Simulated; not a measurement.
# Charge state −1 of W_Si in SiO2 (P3_121)

Aim: the structure, spin and electronic states of W_Si in SiO2 (P3_121) with charge −1. The model is a cell of 72 host atoms with 1 Si taken out and 1 W put in.

Method: plane-wave PAW DFT, r2SCAN; relaxation and single points of a defect supercell at fixed charge in a uniform background.

### 1. Starting point

The cell holds 72 atoms: 23 Si, 48 O and 1 W. Cell: a = 9.842 Å, b = 9.842 Å, c = 10.833 Å, α = 90.0°, β = 90.0°, γ = 120.0°. It derives from SiO2 (space group P3_121). Nearest the centre at fractional (0.266, 0.266, 0.500): W10 at 0.00 Å, O9 at 1.61 Å, O14 at 1.61 Å, O16 at 1.62 Å, O4 at 1.62 Å, Si30 at 3.06 Å, Si38 at 3.06 Å, Si12 at 3.06 Å. The cell carries charge −1.

Known beforehand: the electronic dielectric constant, (2.49, 2.49, 2.52), and the static one, (4.64, 4.64, 4.86), computed on the host (DFPT, PBEsol, on the r2SCAN cell), and a cell off the functional's own equilibrium shifts the ionic part.

The cell's shortest repeat is 9.8 Å.

The run is spin-polarised, with the moment locked to 1 μB.

### 2. Relaxing the atoms, r2SCAN

Each atom starts 0.05 Å or so off its site in a random direction: a symmetric start keeps its symmetry, and would miss off-centre moves and Jahn–Teller distortions. Forces are taken at one point at (¼, ¼, ¼). The cell holds 1 electron more than the neutral one, with a uniform background that keeps it neutral on the whole. The electron count is odd, so at least one spin is unpaired; this run locks the moment at 1 μB.

File qm1_M1.relax/input.yaml:

```yaml
crystal:
  lattice:
    - [9.84220413, 0.0, 0.0]
    - [-4.92110207, 8.52359881, 0.0]
    - [0.0, 0.0, 10.83306953]
  atoms:
    - { symbol: Si, position: [0.26551436, 0.26551436, 0.0] }
    - { symbol: Si, position: [0.0, 0.23448564, 0.33333333] }
    - { symbol: Si, position: [0.23448564, 0.0, 0.16666667] }
    - { symbol: O, position: [0.13451903, 0.2066065, 0.39229212] }
    - { symbol: O, position: [0.2933935, 0.42791253, 0.05895878] }
    - { symbol: O, position: [0.07208747, 0.36548097, 0.22562545] }
    - { symbol: O, position: [0.2066065, 0.13451903, 0.10770788] }
    - { symbol: O, position: [0.36548097, 0.07208747, 0.27437455] }
    - { symbol: O, position: [0.42791253, 0.2933935, 0.44104122] }
    - { symbol: W, position: [0.26551436, 0.26551436, 0.5], spin: 1.0 }
    - { symbol: Si, position: [0.0, 0.23448564, 0.83333333] }
    - { symbol: Si, position: [0.23448564, 0.0, 0.66666667] }
    - { symbol: O, position: [0.13451903, 0.2066065, 0.89229212] }
    - { symbol: O, position: [0.2933935, 0.42791253, 0.55895878] }
    - { symbol: O, position: [0.07208747, 0.36548097, 0.72562545] }
    - { symbol: O, position: [0.2066065, 0.13451903, 0.60770788] }
    - { symbol: O, position: [0.36548097, 0.07208747, 0.77437455] }
    - { symbol: O, position: [0.42791253, 0.2933935, 0.94104122] }
    - { symbol: Si, position: [0.26551436, 0.76551436, 0.0] }
    - { symbol: Si, position: [0.0, 0.73448564, 0.33333333] }
    - { symbol: Si, position: [0.23448564, 0.5, 0.16666667] }
    - { symbol: O, position: [0.13451903, 0.7066065, 0.39229212] }
    - { symbol: O, position: [0.2933935, 0.92791253, 0.05895878] }
    - { symbol: O, position: [0.07208747, 0.86548097, 0.22562545] }
    - { symbol: O, position: [0.2066065, 0.63451903, 0.10770788] }
    - { symbol: O, position: [0.36548097, 0.57208747, 0.27437455] }
    - { symbol: O, position: [0.42791253, 0.7933935, 0.44104122] }
    - { symbol: Si, position: [0.26551436, 0.76551436, 0.5] }
    - { symbol: Si, position: [0.0, 0.73448564, 0.83333333] }
    - { symbol: Si, position: [0.23448564, 0.5, 0.66666667] }
    - { symbol: O, position: [0.13451903, 0.7066065, 0.89229212] }
    - { symbol: O, position: [0.2933935, 0.92791253, 0.55895878] }
    - { symbol: O, position: [0.07208747, 0.86548097, 0.72562545] }
    - { symbol: O, position: [0.2066065, 0.63451903, 0.60770788] }
    - { symbol: O, position: [0.36548097, 0.57208747, 0.77437455] }
    - { symbol: O, position: [0.42791253, 0.7933935, 0.94104122] }
    - { symbol: Si, position: [0.76551436, 0.26551436, 0.0] }
    - { symbol: Si, position: [0.5, 0.23448564, 0.33333333] }
    - { symbol: Si, position: [0.73448564, 0.0, 0.16666667] }
    - { symbol: O, position: [0.63451903, 0.2066065, 0.39229212] }
    - { symbol: O, position: [0.7933935, 0.42791253, 0.05895878] }
    - { symbol: O, position: [0.57208747, 0.36548097, 0.22562545] }
    - { symbol: O, position: [0.7066065, 0.13451903, 0.10770788] }
    - { symbol: O, position: [0.86548097, 0.07208747, 0.27437455] }
    - { symbol: O, position: [0.92791253, 0.2933935, 0.44104122] }
    - { symbol: Si, position: [0.76551436, 0.26551436, 0.5] }
    - { symbol: Si, position: [0.5, 0.23448564, 0.83333333] }
    - { symbol: Si, position: [0.73448564, 0.0, 0.66666667] }
    - { symbol: O, position: [0.63451903, 0.2066065, 0.89229212] }
    - { symbol: O, position: [0.7933935, 0.42791253, 0.55895878] }
    - { symbol: O, position: [0.57208747, 0.36548097, 0.72562545] }
    - { symbol: O, position: [0.7066065, 0.13451903, 0.60770788] }
    - { symbol: O, position: [0.86548097, 0.07208747, 0.77437455] }
    - { symbol: O, position: [0.92791253, 0.2933935, 0.94104122] }
    - { symbol: Si, position: [0.76551436, 0.76551436, 0.0] }
    - { symbol: Si, position: [0.5, 0.73448564, 0.33333333] }
    - { symbol: Si, position: [0.73448564, 0.5, 0.16666667] }
    - { symbol: O, position: [0.63451903, 0.7066065, 0.39229212] }
    - { symbol: O, position: [0.7933935, 0.92791253, 0.05895878] }
    - { symbol: O, position: [0.57208747, 0.86548097, 0.22562545] }
    - { symbol: O, position: [0.7066065, 0.63451903, 0.10770788] }
    - { symbol: O, position: [0.86548097, 0.57208747, 0.27437455] }
    - { symbol: O, position: [0.92791253, 0.7933935, 0.44104122] }
    - { symbol: Si, position: [0.76551436, 0.76551436, 0.5] }
    - { symbol: Si, position: [0.5, 0.73448564, 0.83333333] }
    - { symbol: Si, position: [0.73448564, 0.5, 0.66666667] }
    - { symbol: O, position: [0.63451903, 0.7066065, 0.89229212] }
    - { symbol: O, position: [0.7933935, 0.92791253, 0.55895878] }
    - { symbol: O, position: [0.57208747, 0.86548097, 0.72562545] }
    - { symbol: O, position: [0.7066065, 0.63451903, 0.60770788] }
    - { symbol: O, position: [0.86548097, 0.57208747, 0.77437455] }
    - { symbol: O, position: [0.92791253, 0.7933935, 0.94104122] }
  host:
    repeats: [2, 2, 2]
    atoms:
      - { symbol: Si, position: [0.53102872, 0.53102872, 0.0] }
      - { symbol: Si, position: [0.0, 0.46897128, 0.66666667] }
      # ... 7 more atoms of the perfect host
total_charge: -1
basis:
  ecutwfc: 500
  xc_grid: 2
hamiltonian:
  xc: r2scan
  pseudopotentials: { kind: paw, paw: { folder: soft_1 } }
kpoints:
  mp_grid: { grid: [1, 1, 1], shift: [0.25, 0.25, 0.25] }
magnetization:
  spin_polarized: true
  initial_magnetization: 1
  spin_locking: { lock_magnetization: hard }
scf:
  occupations: { method: fixed }
  max_iter: 80
output:
  forces: true
  charged_corrections:
    epsilon: [2.49, 2.49, 2.52]
    static_epsilon: [4.64, 4.64, 4.86]
    defect_position: [0.265514, 0.265514, 0.5]
relax:
  f_tol: 0.02
  max_steps: 80
  random_displacement: { amplitude: 0.05, seed: 1854 }
checkpoint:
  write: "../qm1_M1.relax.run"
  compress: false
  write_wavefunctions: true
  write_every: 100000
```

Command:

```console
dft run input.yaml --threads 4 --pin off --max-ram 15073MiB --backend cpu --events-out ev --progress --plain --runs-dir out
```

Numbers of over 12 decimals in the logs are rounded to 6 here.

The log of the run:

```text
[... repeated set-up lines and file paths are left out, and long positions are rounded to six places ...]
Warning: This run holds its total moment fixed (magnetization.spin_locking.lock_magnetization: hard) and mixes its density by anderson or broyden (scf.mixing.algorithm, typed or taken by auto). [...]
Engine: dft, aarch64-unknown-linux-gnu
Pseudopotentials: kind: paw
Pseudopotential: Si, paw, valence charge 4, recommended cutoff 500 eV (meta_gga), soft_1/Si.paw
Pseudopotential: O, paw, valence charge 6, recommended cutoff 500 eV (meta_gga), soft_1/O.paw
Pseudopotential: W, paw, valence charge 14, recommended cutoff 500 eV (meta_gga), soft_1/W.paw
Functional definition: r2SCAN
  parameter k0 = 0.174
  parameter k1 = 0.065
  parameter a1 = 4.9479
  exchange = r2scan_x(k0 = k0, k1 = k1, a1 = a1)
  correlation = r2scan_c
Crystal: 72 atoms, lattice volume = 908.797 Å³
Basis set: ecut = 500 eV, 23025 PW (Γ), exchange–correlation on 144×144×160 points (8 copies of the dense FFT grid, shifted against one another)
Bands: 270, of which v1, the nominal top of the filled ones, is band 198 counted from 1 (197 counted from 0)
Symmetry: 1 space group operations
k-points: 1
Non-local potential: Si, projectors of the file, l = 0: 2, l = 1: 2, l = 2: 1
Non-local potential: O, projectors of the file, l = 0: 2, l = 1: 2, l = 2: 1
Non-local potential: W, projectors of the file, l = 0: 3, l = 1: 2, l = 2: 2, l = 3: 1
PAW form: soft (Blöchl's): semilocal exchange-correlation on the pseudo side does not see the compensation charge
PAW frozen core: Si, regenerated for the run's functional (the file was generated under x = pbe(κ = 0.804, μ = 0.219515), c = pbe(β = 0.066725))
PAW frozen core: O, regenerated for the run's functional (the file was generated under x = pbe(κ = 0.804, μ = 0.219515), c = pbe(β = 0.066725))
PAW frozen core: W, regenerated for the run's functional (the file was generated under x = pbe(κ = 0.804, μ = 0.219515), c = pbe(β = 0.066725))
PAW one-centre angular grid: Si, 302 points (default); XC on 160 Gauss nodes
PAW one-centre angular grid: O, 302 points (default); XC on 160 Gauss nodes
PAW one-centre angular grid: W, 590 points (default); XC on 160 Gauss nodes
Initial density: superposition of atomic densities (chi_scale 0.1, normalization cell, long waves kept (reshape's long-wave potential 0.09 eV rms))
Starting moments: Σ|m| = 1 μB on 1 of 72 sites
Initial wavefunctions: pseudopotential atomic-orbital guess
Functional: x = r2scan, c = r2scan; τ floored in thin density (d = 2e-4 eV/Å³)
SCF iter   1: F=—  HF=-52480.794115 eV  |F-HF|=—  |Δ(HF+E_count)|=         —  Δρ=6.48e-2 (↑6.46e-2 ↓6.48e-2)  dr2=1.46e2  dr2_τ=4.51e0  dr2_m=2.52e-1  M=1.000 μB ∫|m|=1.036 μB  β_m=1.20  ethr=3.10e-3  ⟨swp⟩=5.0  Hψ=1771  notcnv=0  defer=139
preconditioner: auto → Resta (q_TF=auto, 2.375 Å⁻¹)  ε∞=2.9  [insulator: Δε(μ)=0.044 eV  Ē_g=15.065 eV  n_scr=212 (ndim 8)  ℏωp=21.0 eV  f_vac=0.005  ε∞_Penn≈2.9]
spin=Collinear: Resta preconditioning applied to the charge; magnetization (m = ρ↑ − ρ↓) channel mixes plain (no charge-response kernel on spin).
SCF iter   2: F=—  HF=-52454.564601 eV  |F-HF|=—  |Δ(HF+E_count)|=    2.62e1  Δρ=3.26e-2 (↑3.25e-2 ↓3.26e-2)  dr2=3.69e1  dr2_τ=5.63e-1  dr2_m=3.84e-3  M=1.000 μB ∫|m|=1.105 μB  β_m=1.20  ethr=3.10e-3  ⟨swp⟩=3.0  Hψ=965  notcnv=0  defer=137  κ⁻¹=1.0e0(r=1)
SCF iter   3: F=—  HF=-52452.225534 eV  |F-HF|=—  |Δ(HF+E_count)|=    2.34e0  Δρ=1.98e-2 (↑1.98e-2 ↓1.89e-2)  dr2=1.32e1  dr2_τ=4.35e-1  dr2_m=1.54e-2  M=1.000 μB ∫|m|=1.339 μB  β_m=1.20  ethr=3.10e-3  ⟨swp⟩=4.0  Hψ=1082  notcnv=0  defer=139  κ⁻¹=4.1e-1(r=2)
SCF iter   4: F=—  HF=-52452.589543 eV  |F-HF|=—  |Δ(HF+E_count)|=   3.64e-1  Δρ=1.35e-2 (↑1.35e-2 ↓1.32e-2)  dr2=3.75e0  dr2_τ=7.74e-2  dr2_m=8.44e-3  M=1.000 μB ∫|m|=1.263 μB  β_m=1.20  ethr=3.10e-3  ⟨swp⟩=3.5  Hψ=692  notcnv=0  defer=137  κ⁻¹=2.2e-2(r=3)
SCF iter   5: F=—  HF=-52452.820823 eV  |F-HF|=—  |Δ(HF+E_count)|=   2.31e-1  Δρ=8.48e-3 (↑8.48e-3 ↓7.32e-3)  dr2=8.69e-1  dr2_τ=3.13e-2  dr2_m=1.03e-1  M=1.000 μB ∫|m|=2.124 μB  β_m=1.20  ethr=9.50e-4  ⟨swp⟩=2.5  Hψ=565  notcnv=0  defer=139  κ⁻¹=8.1e-3(r=4)
SCF iter   6: F=—  HF=-52453.196401 eV  |F-HF|=—  |Δ(HF+E_count)|=   3.76e-1  Δρ=3.49e-3 (↑3.49e-3 ↓3.27e-3)  dr2=7.08e-1  dr2_τ=1.14e-2  dr2_m=6.61e-3  M=1.000 μB ∫|m|=2.658 μB  β_m=1.20  ethr=2.20e-4  ⟨swp⟩=3.0  Hψ=813  notcnv=0  defer=141  κ⁻¹=3.5e-3(r=5)
SCF iter   7: F=—  HF=-52453.183107 eV  |F-HF|=—  |Δ(HF+E_count)|=   1.33e-2  Δρ=2.54e-3 (↑2.36e-3 ↓2.54e-3)  dr2=4.26e-1  dr2_τ=5.07e-3  dr2_m=8.38e-4  M=1.000 μB ∫|m|=2.647 μB  β_m=1.20  ethr=1.79e-4  ⟨swp⟩=2.5  Hψ=489  notcnv=0  defer=141  κ⁻¹=1.7e-4(r=6)
SCF iter   8: F=—  HF=-52453.144467 eV  |F-HF|=—  |Δ(HF+E_count)|=   3.86e-2  Δρ=1.88e-3 (↑1.88e-3 ↓1.36e-3)  dr2=1.45e-1  dr2_τ=1.72e-3  dr2_m=8.86e-4  M=1.000 μB ∫|m|=2.579 μB  β_m=1.20  ethr=1.08e-4  ⟨swp⟩=3.0  Hψ=694  notcnv=0  defer=140  κ⁻¹=5.7e-5(r=7)
SCF iter   9: F=—  HF=-52453.134265 eV  |F-HF|=—  |Δ(HF+E_count)|=   1.02e-2  Δρ=1.68e-3 (↑1.68e-3 ↓9.22e-4)  dr2=3.21e-2  dr2_τ=6.69e-4  dr2_m=2.79e-3  M=1.000 μB ∫|m|=2.417 μB  β_m=1.20  ethr=3.68e-5  ⟨swp⟩=3.0  Hψ=493  notcnv=0  defer=141  κ⁻¹=3.6e-5(r=8)
[...]
relax step  13: F+E_penalty+E_count = -52468.15027468 eV  Δ(F+E_penalty+E_count) = -4.144e-7 eV  max|allowed force component| = 1.814e-2 eV/Å  Δτ_max = 0.0000 Å  (5 SCF iters, accepted)
NSCF: frozen V_eff on 1 k-points
the band table was solved once a step of the walk had ended and its energy, with any forces and stress, was formed, with the checks that follow a solve (2912 applications of the Hamiltonian). They found nothing against the state; [...]
iter 1 solved again at ethr=2.45e-12 eV; its pass at ethr=3.10e-3 eV (dr2=9.68e-9 eV) is discarded
SCF iter   1: F=—  HF=-52468.150275 eV  |F-HF|=—  |Δ(HF+E_count)|=         —  Δρ=7.16e-7 (↑7.16e-7 ↓6.84e-7)  dr2=9.67e-9  dr2_τ=1.34e-10  dr2_m=6.38e-10  M=1.000 μB ∫|m|=1.109 μB  β_m=1.20  ethr=2.45e-12  ⟨swp⟩=3.0  Hψ=1920  notcnv=0
SCF iter   2: F=-52468.150275 eV  HF=-52468.150275 eV  |F-HF|=7.28e-10  |Δ(HF+E_count)|=   2.47e-9  Δρ=4.98e-7 (↑4.98e-7 ↓4.75e-7)  dr2=5.36e-9  dr2_τ=5.03e-11  dr2_m=1.59e-10  M=1.000 μB ∫|m|=1.109 μB  ethr=2.45e-12  ⟨swp⟩=3.0  Hψ=1336  notcnv=0
SCF 14 converged in 2 iterations: F = -52468.150275 eV  dr2 = 5.36e-9
NSCF: frozen V_eff on 1 k-points
the band table was solved once a step of the walk had ended and its energy, with any forces and stress, was formed, with the checks that follow a solve (1872 applications of the Hamiltonian). They found nothing against the state; [...]
SCF converged after 2 iterations
Stability not checked: this state was not tested for a lower state beside it, because the mixer in use, unlike msr1, does not test its closes by its own steps (another_mixer; see scf.mixing.algorithm and scf.lower_state_search)
Magnetization: 1.0000 μB (198.0000 up, 197.0000 down)
Absolute magnetization: 1.1185 μB (∫|ρ↑−ρ↓|, with the PAW one-centre terms)
Spin contamination: 0.0106 ħ² per cell (⟨S²⟩ above its minimum at these occupations)
Per-site moments (μB) at R_I (Å): [(1.522051843267828e-5, 0.664741), (0.00128327, 0.665634), (2.8774439190881087e-6, 0.663991), [... 69 left out ...]
Free energy (F): -52468.150275 eV
Harris-Foulkes:  -52468.150275 eV  (|F-HF|=7.28e-10)
Internal energy: -52468.150275 eV  (E = F + TS)
E sigma→0 (E₀):  -52468.150275 eV
Fermi energy:    7.343400 (↑ 7.343400, ↓ 6.923236) eV
--- Per-component energies (eV) ---
  E_band       = -2143.729870
  E_kinetic    = 9788.211463
  E_local      = -24648.991448  (includes V_loc(G=0)·N_el)
  E_nonlocal   = 2950.465163
  E_hartree    = 9118.546914
  E_xc         = -4925.821201
  E_vxc        = -6432.738918  (∫ρ·V_xc dr)
  E_paw        = -28493.433680  (= ΣΔE_a)
  E_vpaw       = -2437.565678  (= ΣTr[D̂ρ^β])
  E_aug_tail   = 0.013676  (compensation charges beyond the density's cutoff)
  E_vtau       = 399.782239  (kinetic-family band-sum trace: ∫τ·v_τ [+ j·A + Jᵃ·Aᵃ] dr)
  E_ewald      = -16253.261874
  E_core_change = -3.879289  (= ΣΔE_core)
  E_smearing   = -0.000000  (= −TS)
  E_closure    = -0.000000  (closes the sum)
  E_deformation_potential = -12.104649  (in the stress; not in F)
  Σ components = -52468.150275   (vs F -52468.150275, Δ=0.00e0)
--- Forces (eV/Å), atoms counted from 1 ---
  atom   1  Si     0.00120843     0.00116486     0.00180110
  atom   2  Si     0.00207675     0.00280864     0.00245793
  [... 1 atom left out ...]
  atom   4  O     -0.00680989    -0.01679430    -0.01057935
  [... 4 atoms left out ...]
  atom   9  O      0.00433002     0.00827950    -0.00103335
  atom  10  W      0.01651357     0.01791894     0.00010384
  [... 1 atom left out ...]
  atom  12  Si     0.00379307     0.00761571    -0.00656410
  [... 1 atom left out ...]
  atom  14  O      0.00418725     0.00946154    -0.00049061
  [... 1 atom left out ...]
  atom  16  O     -0.00897626    -0.01814458     0.00963391
  [... 13 atoms left out ...]
  atom  30  Si     0.00771472     0.00052815     0.00134563
  [... 1 atom left out ...]
  atom  32  O     -0.00036310    -0.00089301    -0.00367571
  [... 5 atoms left out ...]
  atom  38  Si    -0.01026415     0.00049053     0.00489096
  [... 34 atoms left out ...]
  max |Σ_I F_I| component: 8.35e-4 eV/Å
--- Charged-cell corrections in eV (Makov–Payne, q = -1.000 e, ε = [4.640, 4.640, 4.860]) ---
  F (periodic)     = -52468.150275  (uncorrected; the corrections below are reported, never added to it)
  E_corr1          = +0.447975  (monopole, q²α_M/2ε̄L, of the cell on which ε is isotropic)
  F Makov-Payne    = -52467.702300  (F + E_corr1; no measured alignment; for a localised charge, not one spread in a band: unchecked)
  no potential alignment in this run, which stands beside a crystal: run the host's input off dft write-host-input, and read the two finished runs by dft place-levels (neither reads a slab, a wire or a sheet, whose cell leaves a vacuum)
--- Band table (eV) ---
  k-point 0 ↑: bands = ["-69.9154", "-33.9776", "-33.9456", "-33.1566", [... 262 left out ...] "15.0273", "15.1024", "15.1651", "15.2001"]
  k-point 0 ↓: bands = ["-69.4789", "-33.4244", "-33.3146", "-32.4771", [... 262 left out ...] "15.0372", "15.1110", "15.1732", "15.2084"]
--- Relaxed structure (13 steps of the walk, 13 accepted, 0 SCFs on fresh bases) ---
  F+E_penalty+E_count = -52468.15027468 eV   max|allowed force component| = 1.814e-2 eV/Å
  atoms:
    - { symbol: Si, position: [0.268269, 0.267675, 0.000209] }
    - { symbol: Si, position: [-0.006420, 0.221000, 0.331633] }
    [... 1 atom left out ...]
    - { symbol: O, position: [0.109133, 0.156073, 0.370286] }
    [... 4 atoms left out ...]
    - { symbol: O, position: [0.459049, 0.360484, 0.406935] }
    - { symbol: W, position: [0.259666, 0.259200, 0.498826] }
    [... 1 atom left out ...]
    - { symbol: Si, position: [0.221148, -0.005805, 0.668971] }
    [... 1 atom left out ...]
    - { symbol: O, position: [0.359825, 0.458122, 0.591595] }
    [... 1 atom left out ...]
    - { symbol: O, position: [0.158678, 0.111589, 0.630177] }
    [... 13 atoms left out ...]
    - { symbol: Si, position: [0.251885, 0.505045, 0.670325] }
    [... 1 atom left out ...]
    - { symbol: O, position: [0.283270, 0.923504, 0.561395] }
    [... 5 atoms left out ...]
    - { symbol: Si, position: [0.505582, 0.251203, 0.329421] }
    [... 34 atoms left out ...]
```

Elapsed: 11 min, on 4 threads of Arm Neoverse V1, shared host; peak memory 3.7 GiB; 42 min of CPU time.

Relaxation path:

| step | energy less that of the first step (eV) | largest force component (eV/Å) |
| --- | --- | --- |
| 1 | 0.0000 | 19.9583 |
| 2 | -10.1327 | 5.2691 |
| 3 | -12.8260 | 2.5402 |
| 4 | -13.9960 | 1.2301 |
| 5 | -14.2726 | 1.3661 |
| 6 | -14.6378 | 0.8474 |
| 7 | -14.8492 | 0.4923 |
| 8 | -14.9800 | 0.2273 |
| 9 | -14.9837 | 0.6674 |
| 10 | -15.0071 | 0.2623 |
| 11 | -15.0110 | 0.2164 |
| 12 | -15.0136 | 0.0186 |
| 13 | -15.0136 | 0.0181 |

The atoms that moved most (Å, from the sites as typed, ahead of the random displacement, the mean shift of all atoms taken out):

| atom | dx | dy | dz | length |
| --- | --- | --- | --- | --- |
| O9 | -0.025 | 0.573 | -0.370 | 0.683 |
| O14 | 0.504 | 0.259 | 0.353 | 0.667 |
| O4 | -0.003 | -0.429 | -0.239 | 0.491 |
| O16 | -0.360 | -0.194 | 0.243 | 0.476 |
| O42 | 0.209 | -0.153 | -0.247 | 0.358 |
| O35 | -0.218 | 0.099 | 0.240 | 0.339 |
| O44 | -0.196 | -0.026 | -0.016 | 0.199 |
| O41 | 0.124 | 0.076 | -0.120 | 0.189 |

The largest force component ends at 0.0181 eV/Å, within the tolerance of 0.02 eV/Å. The energy fell by 15.01 eV, counted from the randomly displaced start.

Neighbours of W10 at the end:

| atom | distance (Å) |
| --- | --- |
| O4 | 1.913 |
| O16 | 1.918 |
| O9 | 1.970 |
| O14 | 1.971 |
| Si2 | 3.049 |
| Si12 | 3.059 |
| Si38 | 3.070 |
| Si30 | 3.082 |

(Part 1 of 2 ends here.)

[Logs are printed without paths, hosts, clocks, repeated set-up lines and the standing remarks that a program may print on its own settings, such as how far it seeks lower states.]

[Hosts, paths, dates, database ids (printed as entryN), source tags and the programs' standing remarks are cut or masked in the printed files.]

[A defect's name tells the site on which it was built; relaxed atoms can leave that site.]

[For some hosts the program warned that the k-mesh of the response run may be too coarse for force constants and the static dielectric constant; such warnings are not shown here.]
